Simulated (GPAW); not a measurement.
# Pb2SO (model structure): what the settings do to the optical spectrum, part 2 of 2

How far do the settings move the optical read-outs of Pb2SO (model structure)? The cell was made here by substitution or stacking, whether or not such a phase is known. It was built so: 1 of the 2 S atoms of the cell replaced by O in the Cmcm structure of PbS. The cell given below was relaxed beforehand with the unnamed code.

GPAW 26.7.0; DFT, LDA, plane-wave PAW (GPAW data sets), scalar-relativistic, RPA, optical limit.

So far. Step 4 (Dielectric function, RPA): The most distinct maxima of the Im ε (E ∥ x) lie at 1.35 and 2.66 eV, the highest at 2.66 eV. Step 5 (Carrier damping, 0.4 eV): The most distinct maxima of the Im ε (base run) lie at 1.35 and 2.66 eV, the highest at 2.66 eV.

## 7. Broadening, 0.5 eV (continued)

The runs together. Im ε against photon energy; read off at these points:

| photon energy (eV) | base run | broadening, 0.5 eV |
| --- | --- | --- |
| 0.50 | 6.18 | 5.15 |
| 1.00 | 8.68 | 7.45 |
| 1.35 | 11.9 | 9.05 |
| 1.50 | 11.5 | 9.40 |
| 2.00 | 9.36 | 10.2 |
| 2.50 | 17.0 | 13.1 |
| 2.66 | 18.2 | 13.7 |
| 2.78 | 17.6 | 13.9 |
| 3.00 | 16.4 | 13.6 |
| 3.50 | 14.0 | 12.4 |
| 4.00 | 12.3 | 10.9 |
| 4.50 | 9.05 | 8.90 |
| 5.00 | 7.58 | 7.41 |
| 5.50 | 6.32 | 6.22 |
| 6.00 | 5.23 | 5.12 |
| 6.50 | 3.82 | 4.05 |
| 7.00 | 2.81 | 3.21 |
| 7.50 | 2.51 | 2.76 |
| 8.00 | 2.50 | 2.53 |
| 8.50 | 2.11 | 2.32 |
| 9.00 | 2.19 | 2.20 |
| 9.50 | 1.92 | 2.05 |
| 10.00 | 2.02 | 2.02 |
| 10.50 | 2.11 | 1.94 |
| 11.00 | 1.65 | 1.71 |
| 11.50 | 1.49 | 1.53 |
| 12.00 | 1.29 | 1.38 |
| 12.50 | 1.26 | 1.29 |

## 8. Coarser mesh, 4×4×4

The spectrum is a sum over the zone, so the mesh is the first thing to converge.

This step: DFT, LDA, plane-wave PAW (GPAW data sets), scalar-relativistic, bands at fixed density (GPAW 26.7.0).

Input file nscf.py:

```python
from ase.dft.bandgap import bandgap
from gpaw import GPAW, FermiDirac

calc = GPAW('gs.gpw').fixed_density(kpts={'size': (4, 4, 4), 'gamma': True}, nbands=42, convergence={'bands': 36},
                                    occupations=FermiDirac(0.05), txt='nscf.txt')
print('gap (eV)', bandgap(calc, output=None)[0])
print('direct gap (eV)', bandgap(calc, direct=True, output=None)[0])
calc.write('full.gpw', mode='all')
```

Launch:

```sh
OMP_NUM_THREADS=1 python nscf.py
```

Numbers of over 12 decimals in the logs are rounded to 6 here.

Log:

```text
Diagonalizing LCAO Hamiltonian
Converting LCAO to pw mode
convergence criteria:
- Maximum integral of absolute [eigenst]ate change: 4e-08 eV^2 / valence electron
maximum number of iterations: 150

SCF iterations
|iter     |      energy | eigst |  dens |
|iter:   1||             | +2.82 |       |
|iter:   2||             | +1.58 |       |
|iter:   3||             | +0.91 |       |
[...]
|iter:  16||             | -6.78 |       |
|iter:  17||             | -7.25 |       |
|iter:  18||             | -7.69c|       |
SCF steps: 18
  __  _  _
 | _ |_)|_||  |
 |__||  | ||/\| - 26.7.0

Versions:
  Python: 3.12.14
  ASE:    3.29.0
  Numpy:  2.5.5
  Scipy:  1.18.1
  Libxc:  7.0.0

Input parameters:
  mode=PW(ecut=450.000000),
  convergence={'bands': 36},
  gpts=array([30, 30, 20]),
  kpts=MonkhorstPack(size=(4, 4, 4), gamma=True),
  maxiter=150,
  nbands=42,
  occupations=Occupations(name='fermi-dirac', width=0.05, fixmagmom=False),
  parallel={},
  xc=XC(name='LDA')

--- standard output ---
gap (eV) 0.0
direct gap (eV) 0.0
```

## 9. Dielectric function on the coarser mesh, 4×4×4

A change of the response mesh tests the sum over the zone.

This step: DFT, LDA, plane-wave PAW (GPAW data sets), scalar-relativistic, RPA, optical limit (GPAW 26.7.0).

Input file df.py:

```python
from gpaw.response.df import DielectricFunction

df = DielectricFunction('full.gpw', frequencies={'type': 'nonlinear', 'domega0': 0.03, 'omega2': 8},
                        ecut=50,
                        eta=0.2,
                        nbands=36,
                        rate=0.1,
                        txt='df.txt')
for direction in ['x']:
    df.get_dielectric_function(xc='RPA', direction=direction, filename=f'df_{direction}.csv')
```

Launch:

```sh
OMP_NUM_THREADS=1 python df.py
```

Log:

```text
Using integrator: PointIntegrator
NonLinearFrequencyDescriptor(from 0.000 to 33.871 eV, 411 points)
Nonperiodic BCs:  [False False False]
Using integrator: PointIntegrator
NonLinearFrequencyDescriptor(from 0.000 to 33.871 eV, 411 points)
Nonperiodic BCs:  [False False False]
Using integrator: PointIntegrator

Calculating chi0 body with:
    Ground state adapter containing:
    Number of spins: 1
    Number of kpoints: 64
    Number of irreducible kpoints: 24
    Number of completely occupied states: 19
    Number of partially occupied states: 21

[...]
Integral kind: spectral function wings

Calculating drude chi0 with:
    Number of frequency points:411
    Plasma frequency decay rate: 0.1 eV

    Ground state adapter containing:
    Number of spins: 1
    Number of kpoints: 64
    Number of irreducible kpoints: 24
    Number of completely occupied states: 19
    Number of partially occupied states: 21

Symmetries of q_c:
    Direct symmetries (Uq -> q): 2
    Indirect symmetries (TUq -> q): 2
In total 4 allowed symmetries.

24 groups of equivalent kpoints. 62.5% reduction.

Integral kind: intraband
Plasma frequency:
[[0.02-0.j 0.  +0.j 0.  +0.j]
 [0.  +0.j 0.02+0.j 0.  +0.j]
 [0.  +0.j 0.  +0.j 0.01-0.j]]
```

The sum runs over mesh points 0.43 Å⁻¹ apart with no interpolation, so peaks are partly noise of the mesh, and the Drude plasma energy, a sum over the Fermi surface, isn't converged.

The runs together. Table of Im ε by photon energy; read off at these points:

| photon energy (eV) | base run | dielectric function on the coarser mesh, 4×4×4 |
| --- | --- | --- |
| 0.50 | 6.18 | 0.440 |
| 1.00 | 8.68 | 2.00 |
| 1.35 | 11.9 | 6.89 |
| 1.50 | 11.5 | 5.68 |
| 2.00 | 9.36 | 4.77 |
| 2.50 | 17.0 | 7.05 |
| 2.66 | 18.2 | 6.63 |
| 3.00 | 16.4 | 10.7 |
| 3.38 | 13.5 | 23.1 |
| 3.50 | 14.0 | 21.6 |
| 4.00 | 12.3 | 13.5 |
| 4.50 | 9.05 | 6.82 |
| 5.00 | 7.58 | 6.64 |
| 5.50 | 6.32 | 5.97 |
| 6.00 | 5.23 | 5.09 |
| 6.50 | 3.82 | 4.07 |
| 7.00 | 2.81 | 2.66 |
| 7.50 | 2.51 | 2.82 |
| 8.00 | 2.50 | 2.63 |
| 8.50 | 2.11 | 1.98 |
| 9.00 | 2.19 | 1.73 |
| 9.50 | 1.92 | 2.02 |
| 10.00 | 2.02 | 2.09 |
| 10.50 | 2.11 | 2.23 |
| 11.00 | 1.65 | 1.80 |
| 11.50 | 1.49 | 1.43 |
| 12.00 | 1.29 | 1.13 |
| 12.50 | 1.26 | 1.07 |

## 10. Results

**Reading.** The carriers' damping of 0.1 eV is typed, not computed; it shapes the response at the lowest energies. Spin-orbit coupling is left out although heavy atoms are present. The curves end at 13 eV, about where the summed bands run out. In this version of GPAW the matrix elements of the optical limit are incomplete, which can lower ε − 1 by up to a tenth where first-row anions or d states rule, and shift it by more in d metals. GPAW's carrier term has the form −ωp²/(ω + i·rate)², which damps like twice the rate and fails at low energy, so the curves leave the lowest energies out. In the base run the sum runs over mesh points 0.20 Å⁻¹ apart with no interpolation, so peaks are partly noise of the mesh, and the Drude plasma energy, a sum over the Fermi surface, isn't converged.

[Machine, clock and banner lines and Python warnings are left out of the logs.]

[Logs are printed without paths, hosts, clocks, repeated set-up lines and the standing remarks that a program may print on its own settings, such as how far it seeks lower states.]

[Hosts, paths, dates, database ids (printed as entryN), source tags and the programs' standing remarks are cut or masked in the printed files.]
